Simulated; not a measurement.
# Cs2HgSe2: convergence and level of theory in optics

Aim: to see which settings the spectrum of Cs2HgSe2 depends on, and what each costs.

Calculated with an electronic-structure code; DFT, PBE, plane-wave PAW, default files, scalar-relativistic, independent-particle optical response without local fields.

## Step 1: The starting structure

It takes space group Pbam (No. 55, orthorhombic). Conventional cell: a = 8.185 Å, b = 10.330 Å, c = 4.711 Å, α = 90.00°, β = 90.00°, γ = 90.00°. Nearest to Hg lie 2 Se at 2.41 Å. Nearest to Cs lie 6 Se at 3.66 to 3.72 Å and 1 Cs at 3.87 Å. Nearest to Se lie 1 Hg at 2.41 Å and 6 Cs at 3.66 to 3.72 Å. Farther neighbours and most contacts between anions are not listed.

Coordinates:

```cif
data_structure
_symmetry_space_group_name_H-M 'Pbam'
_symmetry_Int_Tables_number 55
_cell_length_a 8.1849
_cell_length_b 10.3302
_cell_length_c 4.7112
_cell_angle_alpha 90.000
_cell_angle_beta 90.000
_cell_angle_gamma 90.000
_cell_volume 398.34
loop_
_atom_site_label
_atom_site_type_symbol
_atom_site_symmetry_multiplicity
_atom_site_Wyckoff_symbol
_atom_site_fract_x
_atom_site_fract_y
_atom_site_fract_z
_atom_site_occupancy
Hg1 Hg 2 a 0.00000 0.00000 0.00000 1
Cs1 Cs 4 h 0.10778 0.33311 0.50000 1
Se1 Se 4 g 0.26975 0.09445 0.00000 1
```

## Step 2: Spectrum

With the density converged, the vertical transitions are summed over the zone.

input.yaml reads:

```yaml
crystal:
  lattice:
    - [8.1849, 0.0, 0.0]
    - [0.0, 10.3302, 0.0]
    - [0.0, 0.0, 4.7112]
  atoms:
    - { symbol: Hg, position: [0.0, 0.0, 0.0] }
    - { symbol: Hg, position: [0.5, 0.5, 0.0] }
    - { symbol: Cs, position: [0.10778, 0.33311, 0.5] }
    - { symbol: Cs, position: [0.89222, 0.66689, 0.5] }
    - { symbol: Cs, position: [0.60778, 0.16689, 0.5] }
    - { symbol: Cs, position: [0.39222, 0.83311, 0.5] }
    - { symbol: Se, position: [0.26975, 0.09445, 0.0] }
    - { symbol: Se, position: [0.73025, 0.90555, 0.0] }
    - { symbol: Se, position: [0.76975, 0.40555, 0.0] }
    - { symbol: Se, position: [0.23025, 0.59445, 0.0] }
kpoints:
  mp_grid: { grid: [3, 3, 5] }
scf:
  occupations: { method: fixed }
hamiltonian:
  xc: pbe
  pseudopotentials: { kind: paw }
output:
  optics:
    e_range: [0, 14]
    de: 0.05
    sigma: 0.15
    nscf_kmesh: { grid: [4, 2, 6] }
    bands: { spectra_wanted_up_to: 14 }
```

Launch:

```bash
$ dft run input.yaml --threads 4 --pin off --max-ram 8192MiB --backend cpu --events-out ev --progress --plain --runs-dir out
```

Numbers of over 12 decimals in the logs are rounded to 6 here.

Output:

```text
[...]
Crystal: 10 atoms, lattice volume = 398.340 Å³
Basis set: ecut = 420 eV, 7743 PW (Γ)
Bands: 84, of which v1, the nominal top of the filled ones, is band 70 counted from 1 (69 counted from 0)
[...]
Space group: Pbam (ITA 55), of the structure as read, at distance tolerance 7.4e-5 Å
k-points: 12 of 45
[...]
preconditioner: auto → Resta (q_TF=auto, 2.292 Å⁻¹)  ε∞=3.5  [insulator: Δε(μ)=1.995 eV  Ē_g=10.262 eV  n_scr=76 (ndim 8)  ℏωp=16.2 eV  f_vac=0.107  ε∞_Penn≈3.5]
[...]
SCF 1 converged in 11 iterations: F = -72195.094620 eV  dr2 = 1.02e-12
[...]
SCF converged after 11 iterations
Free energy (F): -72195.094620 eV
[...]
Fermi energy:    5.265647 eV
[...]
(head of the table of spectra)
# eps_inf(xx yy zz) = 6.391334 4.555323 4.023899
# eps_inf_bands = all
# eps_inf_summed_bands(xx yy zz) = 6.325131 4.483848 3.950732
# eps_inf_completed(xx yy zz) = 6.391334 4.555323 4.023899
# k_sum = mesh_cells
# eps2_relative_error = 0.0005
# eps_inf_relative_error = 0.0040
# f_sum_n_eff(xx yy zz) = 74.971534 73.508249 72.971354 of n_electrons = 140.000000
# f_sum_n_eff_momentum_only(xx yy zz) = 65.682779 64.116552 63.667103
# n_bands = 187
# n_bands_set_by = photon_energy
# valid_up_to_ev = 19.458797
# evaluated_top_ev = 135.850000
# all_electron_strengths = true
# band_completion = completed
# lanczos_steps = 7
# wanted_up_to_ev = 14.000000
# change_inside_cells = 0.0004 (estimated)
```

It took 6.1 min on 4 threads of Arm Neoverse V2, shared host; peak memory 5 GiB.

This step gave:

```
electronic dielectric constant ε∞, mean over x, y and z (by symmetry where fewer were run)                                                          : 4.990
absorption onset, first axis (α over 10⁴ cm⁻¹, or the direct gap if that lies higher)                                                               : 2.435 eV
main peak of Im epsilon, first axis                                                                                                                 : 4.205 eV
photocurrent from vertical transitions in a film 500 nm thick on a perfect mirror (two passes), AM1.5G, no front reflection, all carriers collected : 7.924 mA/cm²
least direct gap on the mesh                                                                                                                        : 2.031 eV
bands summed                                                                                                                                        : 187
spectra valid up to                                                                                                                                 : 19.46 eV
program's estimate of the k-sum error in Im epsilon                                                                                                 : 0.05 %
electrons in the f-sum                                                                                                                              : 74.97
```

The Im ε has structure finer than the step of the table below, so its rows give means over 0.5 eV, whole bins alone (the curve runs from 0 to 14 eV). Peaks (eV: height): E ∥ x 3.10: 8.55, 4.20: 18.1; E ∥ y 4.30: 5.03, 6.20: 6.12, 12.95: 2.91; E ∥ z 6.25: 7.02.

Table of Im ε by photon energy; means over each step:

| photon energy (eV) | E ∥ x | E ∥ y | E ∥ z |
| --- | --- | --- | --- |
| 1.5 | 0 | 0 | 0 |
| 2.0 | 0.00406 | 0.00308 | 0.0270 |
| 2.5 | 1.10 | 0.609 | 0.410 |
| 3.0 | 6.86 | 1.97 | 0.746 |
| 3.5 | 6.38 | 3.10 | 1.07 |
| 4.0 | 12.5 | 3.83 | 1.50 |
| 4.5 | 13.4 | 4.34 | 2.74 |
| 5.0 | 5.82 | 3.01 | 3.28 |
| 5.5 | 4.42 | 3.52 | 3.86 |
| 6.0 | 2.59 | 5.18 | 5.33 |
| 6.5 | 2.05 | 5.62 | 6.05 |
| 7.0 | 2.09 | 4.85 | 3.95 |
| 7.5 | 2.11 | 3.57 | 3.16 |
| 8.0 | 1.23 | 2.27 | 2.89 |
| 8.5 | 1.07 | 1.48 | 2.41 |
| 9.0 | 1.01 | 1.24 | 2.11 |
| 9.5 | 1.03 | 1.10 | 1.48 |
| 10.0 | 1.41 | 1.31 | 1.44 |
| 10.5 | 1.94 | 1.46 | 1.54 |
| 11.0 | 1.54 | 1.50 | 1.32 |
| 11.5 | 1.51 | 1.68 | 1.31 |
| 12.0 | 1.62 | 1.83 | 1.83 |
| 12.5 | 2.40 | 2.63 | 2.22 |
| 13.0 | 2.32 | 2.76 | 2.00 |
| 13.5 | 2.23 | 2.66 | 2.46 |

## Step 3: Functional LDA

The cell stays as it is, so only the potential changes with the functional.

This step: DFT, LDA, plane-wave PAW, default files, scalar-relativistic, independent-particle optical response without local fields.

input.yaml, as its differences from that of step 2:

```diff
@@ -21,3 +21,3 @@
 hamiltonian:
-  xc: pbe
+  xc: lda
   pseudopotentials: { kind: paw }
```

Output:

```text
[...]
Crystal: 10 atoms, lattice volume = 398.340 Å³
Basis set: ecut = 420 eV, 7743 PW (Γ)
Bands: 84, of which v1, the nominal top of the filled ones, is band 70 counted from 1 (69 counted from 0)
[...]
k-points: 12 of 45
[...]
SCF 1 converged in 11 iterations: F = -70606.107194 eV  dr2 = 1.11e-12
[...]
SCF converged after 11 iterations
Free energy (F): -70606.107194 eV
[...]
Fermi energy:    4.948014 eV
[...]
(head of the table of spectra)
# eps_inf(xx yy zz) = 6.765946 4.802102 4.220964
# eps_inf_bands = all
# eps_inf_summed_bands(xx yy zz) = 6.699224 4.730121 4.147392
# eps_inf_completed(xx yy zz) = 6.765946 4.802102 4.220964
# k_sum = mesh_cells
# eps2_relative_error = 0.0005
# eps_inf_relative_error = 0.0040
# f_sum_n_eff(xx yy zz) = 74.959491 73.461441 72.915069 of n_electrons = 140.000000
# f_sum_n_eff_momentum_only(xx yy zz) = 65.705586 64.122941 63.668349
# n_bands = 188
# n_bands_set_by = photon_energy
# valid_up_to_ev = 19.342714
# evaluated_top_ev = 136.000000
# all_electron_strengths = true
# band_completion = completed
# lanczos_steps = 7
# wanted_up_to_ev = 14.000000
# change_inside_cells = 0.0005 (estimated)
```

It took 6.5 min on 4 threads; peak memory 5 GiB.

Read-outs, printed or worked out from the files:

```
electronic dielectric constant ε∞, mean over x, y and z (by symmetry where fewer were run)                                                          : 5.263
absorption onset, first axis (α over 10⁴ cm⁻¹, or the direct gap if that lies higher)                                                               : 2.272 eV
main peak of Im epsilon, first axis                                                                                                                 : 4.071 eV
photocurrent from vertical transitions in a film 500 nm thick on a perfect mirror (two passes), AM1.5G, no front reflection, all carriers collected : 10.94 mA/cm²
least direct gap on the mesh                                                                                                                        : 1.822 eV
bands summed                                                                                                                                        : 188
spectra valid up to                                                                                                                                 : 19.34 eV
electrons in the f-sum                                                                                                                              : 74.96
```

The Im ε, E ∥ x has structure finer than the step of the table below, so its rows give means over 0.5 eV, whole bins alone (the curve runs from 0 to 14 eV). Peaks (eV: height): base run 3.10: 8.55, 4.20: 18.1; functional LDA 2.95: 9.30, 4.05: 17.7.

The runs together, line E ∥ x. The Im ε, E ∥ x by photon energy; means over each step:

| photon energy (eV) | base run | functional LDA |
| --- | --- | --- |
| 1.5 | 0 | 0 |
| 2.0 | 0.00406 | 0.0379 |
| 2.5 | 1.10 | 2.82 |
| 3.0 | 6.86 | 7.97 |
| 3.5 | 6.38 | 6.78 |
| 4.0 | 12.5 | 14.7 |
| 4.5 | 13.4 | 11.3 |
| 5.0 | 5.82 | 5.52 |
| 5.5 | 4.42 | 4.30 |
| 6.0 | 2.59 | 2.43 |
| 6.5 | 2.05 | 2.00 |
| 7.0 | 2.09 | 2.20 |
| 7.5 | 2.11 | 1.98 |
| 8.0 | 1.23 | 1.19 |
| 8.5 | 1.07 | 1.10 |
| 9.0 | 1.01 | 1.04 |
| 9.5 | 1.03 | 1.15 |
| 10.0 | 1.41 | 1.80 |
| 10.5 | 1.94 | 1.78 |
| 11.0 | 1.54 | 1.59 |
| 11.5 | 1.51 | 1.63 |
| 12.0 | 1.62 | 1.99 |
| 12.5 | 2.40 | 2.34 |
| 13.0 | 2.32 | 2.22 |
| 13.5 | 2.23 | 2.03 |

ε∞ goes from 4.99 to 5.26, the least direct gap goes from 2.03 to 1.82 eV, the onset goes from 2.43 to 2.27 eV and the main peak goes from 4.20 to 4.07 eV, at about the same cost.

## Step 4: Functional r2SCAN

r2SCAN is a meta-GGA; through the kinetic-energy density it tends to open gaps somewhat over a GGA.

This step: DFT, r2SCAN, plane-wave PAW, default files, scalar-relativistic, independent-particle optical response without local fields.

input.yaml, as its differences from that of step 3:

```diff
@@ -21,3 +21,3 @@
 hamiltonian:
-  xc: lda
+  xc: r2scan
   pseudopotentials: { kind: paw }
```

Output:

```text
[...]
Crystal: 10 atoms, lattice volume = 398.340 Å³
Basis set: ecut = 500 eV, 10101 PW (Γ), exchange–correlation on 240×320×144 points (64 copies of the dense FFT grid, shifted against one another)
Bands: 84, of which v1, the nominal top of the filled ones, is band 70 counted from 1 (69 counted from 0)
[...]
k-points: 12 of 45
[...]
SCF 1 converged in 10 iterations: F = -72322.308487 eV  dr2 = 8.94e-12
[...]
SCF converged after 10 iterations
Free energy (F): -72322.308487 eV
[...]
Fermi energy:    5.007956 eV
[...]
(head of the table of spectra)
# eps_inf(xx yy zz) = 5.767709 4.146934 3.671511
# eps_inf_bands = all
# eps_inf_summed_bands(xx yy zz) = 5.704192 4.078453 3.601495
# eps_inf_completed(xx yy zz) = 5.767709 4.146934 3.671511
# k_sum = mesh_cells
# eps2_relative_error = 0.0007
# eps_inf_relative_error = 0.0042
# f_sum_n_eff(xx yy zz) = 78.514247 77.016303 76.466500 of n_electrons = 140.000000
# f_sum_n_eff_momentum_only(xx yy zz) = 62.356493 60.881140 60.454149
# n_bands = 187
# n_bands_set_by = photon_energy
# valid_up_to_ev = 20.486282
# evaluated_top_ev = 139.300000
# all_electron_strengths = true
# band_completion = completed
# lanczos_steps = 7
# wanted_up_to_ev = 14.000000
# change_inside_cells = 0.0005 (estimated)
```

Elapsed: 11 min, on 4 threads; peak memory 5.3 GiB.

This step gave:

```
electronic dielectric constant ε∞, mean over x, y and z (by symmetry where fewer were run)                                                          : 4.529
absorption onset, first axis (α over 10⁴ cm⁻¹, or the direct gap if that lies higher)                                                               : 2.732 eV
main peak of Im epsilon, first axis                                                                                                                 : 4.522 eV
centre of weight of the strongest loss peak in the window                                                                                           : 8.628 eV
photocurrent from vertical transitions in a film 500 nm thick on a perfect mirror (two passes), AM1.5G, no front reflection, all carriers collected : 4.055 mA/cm²
least direct gap on the mesh                                                                                                                        : 2.379 eV
bands summed                                                                                                                                        : 187
spectra valid up to                                                                                                                                 : 20.49 eV
program's estimate of the k-sum error in Im epsilon                                                                                                 : 0.07 %
electrons in the f-sum                                                                                                                              : 78.51
```

The Im ε, E ∥ x has structure finer than the step of the table below, so its rows give means over 0.25 eV, whole bins alone (the curve runs from 0 to 14 eV). Peaks (eV: height): base run 3.100: 8.55, 4.200: 18.1; functional r2SCAN 3.350: 7.92, 4.500: 16.7.

The runs together, line E ∥ x. Im ε, E ∥ x against photon energy; means over each step:

| photon energy (eV) | base run | functional r2SCAN |
| --- | --- | --- |
| 2.00 | 0.00131 | 0 |
| 2.25 | 0.0393 | 2.2e-4 |
| 2.50 | 0.757 | 0.0142 |
| 2.75 | 3.77 | 0.411 |
| 3.00 | 7.36 | 2.84 |
| 3.25 | 7.31 | 6.53 |
| 3.50 | 6.11 | 6.78 |
| 3.75 | 6.96 | 5.28 |
| 4.00 | 12.4 | 5.66 |
| 4.25 | 17.4 | 8.83 |
| 4.50 | 13.4 | 15.9 |
| 4.75 | 8.68 | 13.7 |
| 5.00 | 5.41 | 9.80 |
| 5.25 | 4.85 | 6.05 |
| 5.50 | 4.52 | 4.53 |
| 5.75 | 3.51 | 4.32 |
| 6.00 | 2.49 | 3.95 |
| 6.25 | 2.20 | 2.54 |
| 6.50 | 2.06 | 2.17 |
| 6.75 | 1.92 | 2.13 |
| 7.00 | 2.10 | 1.86 |
| 7.25 | 2.34 | 1.88 |
| 7.50 | 2.16 | 2.02 |
| 7.75 | 1.60 | 2.22 |
| 8.00 | 1.17 | 2.07 |
| 8.25 | 1.13 | 1.56 |
| 8.50 | 1.06 | 1.15 |
| 8.75 | 1.02 | 1.08 |
| 9.00 | 1.02 | 1.03 |
| 9.25 | 0.960 | 0.970 |
| 9.50 | 1.02 | 1.01 |
| 9.75 | 1.18 | 0.942 |
| 10.00 | 1.35 | 0.907 |
| 10.25 | 1.88 | 1.09 |
| 10.50 | 2.02 | 1.28 |
| 10.75 | 1.65 | 1.71 |
| 11.00 | 1.55 | 2.01 |
| 11.25 | 1.49 | 1.62 |
| 11.50 | 1.48 | 1.53 |
| 11.75 | 1.59 | 1.43 |
| 12.00 | 1.57 | 1.39 |
| 12.25 | 1.90 | 1.36 |
| 12.50 | 2.51 | 1.43 |
| 12.75 | 2.39 | 1.42 |
| 13.00 | 2.31 | 1.87 |
| 13.25 | 2.33 | 2.44 |
| 13.50 | 2.24 | 2.42 |
| 13.75 | 2.08 | 2.36 |

ε∞ goes from 4.99 to 4.53, the least direct gap goes from 2.03 to 2.38 eV, the onset goes from 2.43 to 2.73 eV and the main peak goes from 4.20 to 4.52 eV, at 1.8 times the base run's time.

## Step 5: Static response with local fields, r2SCAN

Perturbation theory gives the static response with local fields and the functional's kernel, and it needs no empty bands.

This step: DFT, r2SCAN, plane-wave PAW, default files, scalar-relativistic, static field response by perturbation theory with local fields.

input.yaml, as its differences from that of step 4:

```diff
@@ -23,8 +23,2 @@
   pseudopotentials: { kind: paw }
-output:
-  optics:
-    e_range: [0, 14]
-    de: 0.05
-    sigma: 0.15
-    nscf_kmesh: { grid: [4, 2, 6] }
-    bands: { spectra_wanted_up_to: 14 }
+dielectric: {}
```

Output:

```text
[...]
Crystal: 10 atoms, lattice volume = 398.340 Å³
Basis set: ecut = 500 eV, 10101 PW (Γ), exchange–correlation on 240×320×144 points (64 copies of the dense FFT grid, shifted against one another)
Bands: 84, of which v1, the nominal top of the filled ones, is band 70 counted from 1 (69 counted from 0)
[...]
k-points: 23 of 45 (irreducible under 1 space group operation, time reversal used)
[...]
SCF 1 converged in 10 iterations: F = -72322.308487 eV  dr2 = 9.24e-12
[...]
DFPT response loops at Γ: preconditioner auto → Resta (q_TF=auto, 2.292 Å⁻¹)  ε∞=5.1 (no band partly filled); β = 1.00, the filter's whole step (`scf.mixing.beta` (0.50) is not read by the response loops at its default; to damp them type it under 1.00, their step now; it binds the ground state too); Broyden in place of MSR1
[...]
Bands: 71, of which v1, the nominal top of the filled ones, is band 70 counted from 1 (69 counted from 0)
k-points: 24 of 192
[...]
SCF 1 converged in 5 iterations: F = -72321.892275 eV  dr2 = 7.45e-8
[...]
SCF converged after 10 iterations
Free energy (F): -72322.308487 eV
[...]
Fermi energy:    5.007956 eV
[...]
ε∞ (high-frequency dielectric tensor):
[...]
solved inside a basis spanned on kpoints, on 6×4×8 k-points, taken by the longest dipole's decay: ε∞ is read to err by 2.6e-2, Z* by 1.2e-1 e (field_mesh: kpoints solves on kpoints); Z* is corrected for what the basis lacks
```

The job ended after 8.7 min (4 threads; peak memory 6.7 GiB).

Numbers from this step:

- electronic dielectric constant ε∞, mean over x, y and z (by symmetry where fewer were run): 3.886

ε∞ with local fields:

```
4.66 0.00 0.00
0.00 3.65 0.00
0.00 0.00 3.34
```

Diagonal elements. Born, by row:

| atom | Z*xx (e) | Z*yy (e) | Z*zz (e) |
| --- | --- | --- | --- |
| Hg1 | 2.024 | 0.439 | -0.094 |
| Hg2 | 2.024 | 0.439 | -0.094 |
| Cs3 | 1.168 | 1.27 | 1.315 |
| Cs4 | 1.168 | 1.27 | 1.315 |
| Cs5 | 1.168 | 1.27 | 1.315 |
| Cs6 | 1.168 | 1.27 | 1.315 |
| Se7 | -2.18 | -1.489 | -1.268 |
| Se8 | -2.18 | -1.489 | -1.268 |
| Se9 | -2.18 | -1.489 | -1.268 |
| Se10 | -2.18 | -1.489 | -1.268 |

The principal values of the ε∞ with local fields are 3.34, 3.65 and 4.66.

## Step 6: Cost and result

Missteps, static runs and runs along another axis are left out of this table.

Times are for 4 threads of Arm Neoverse V2, shared host. The series side by side:

| no. | run | electronic dielectric constant ε∞, mean over x, y and z (by symmetry where fewer were run) | least direct gap on the mesh (eV) | absorption onset, first axis (α over 10⁴ cm⁻¹, or the direct gap if that lies higher) (eV) | main peak of Im epsilon, first axis (eV) | time | memory (GiB) |
| --- | --- | --- | --- | --- | --- | --- | --- |
| 1 | spectrum | 4.990 | 2.031 | 2.435 | 4.205 | 6.1 min | 5.0 |
| 2 | functional LDA | 5.263 | 1.822 | 2.272 | 4.071 | 6.5 min | 5.0 |
| 3 | functional r2SCAN | 4.529 | 2.379 | 2.732 | 4.522 | 11 min | 5.3 |

## Step 7: Outcome

| Quantity | Value |
| --- | --- |
| electronic dielectric constant ε∞, mean over x, y and z (by symmetry where fewer were run) (independent particles) | 4.99 |
| absorption onset, first axis (α over 10⁴ cm⁻¹, or the direct gap if that lies higher) | 2.43 eV |
| main peak of Im epsilon, first axis | 4.20 eV |
| photocurrent from vertical transitions in a film 500 nm thick on a perfect mirror (two passes), AM1.5G, no front reflection, all carriers collected | 7.92 mA/cm² |
| electronic dielectric constant ε∞, mean over x, y and z (by symmetry where fewer were run) (static response with local fields, r2SCAN) | 3.89 |

In words: ε∞ moves most in “functional r2SCAN” (-9 %) and “functional LDA” (+5 %). The absorption coefficient passes 10⁴ cm⁻¹ only at 2.43 eV, 0.40 eV above the least direct gap: the lowest transitions are weak or forbidden for this polarisation, or few states take part. Across the runs of step 6 the electronic dielectric constant ε∞, mean over x, y and z (by symmetry where fewer were run) runs from 4.53 (functional r2SCAN) to 5.26 (functional LDA), while the wall time spans a factor of 1.8. In the base spectrum excitons and phonon-assisted transitions are missing, and so are local fields; PBE gaps are as a rule too small, which pulls the onset down and ε∞ up, while the missing spin-orbit coupling works the other way with such heavy atoms. In the base run ε includes the program's bounded estimate of what the bands above those summed add. Spin-orbit coupling is left out although heavy atoms are present.

[Logs are printed without paths, hosts, clocks, repeated set-up lines and the standing remarks that a program may print on its own settings, such as how far it seeks lower states.]

[Hosts, paths, dates, database ids (printed as entryN), source tags and the programs' standing remarks are cut or masked in the printed files.]
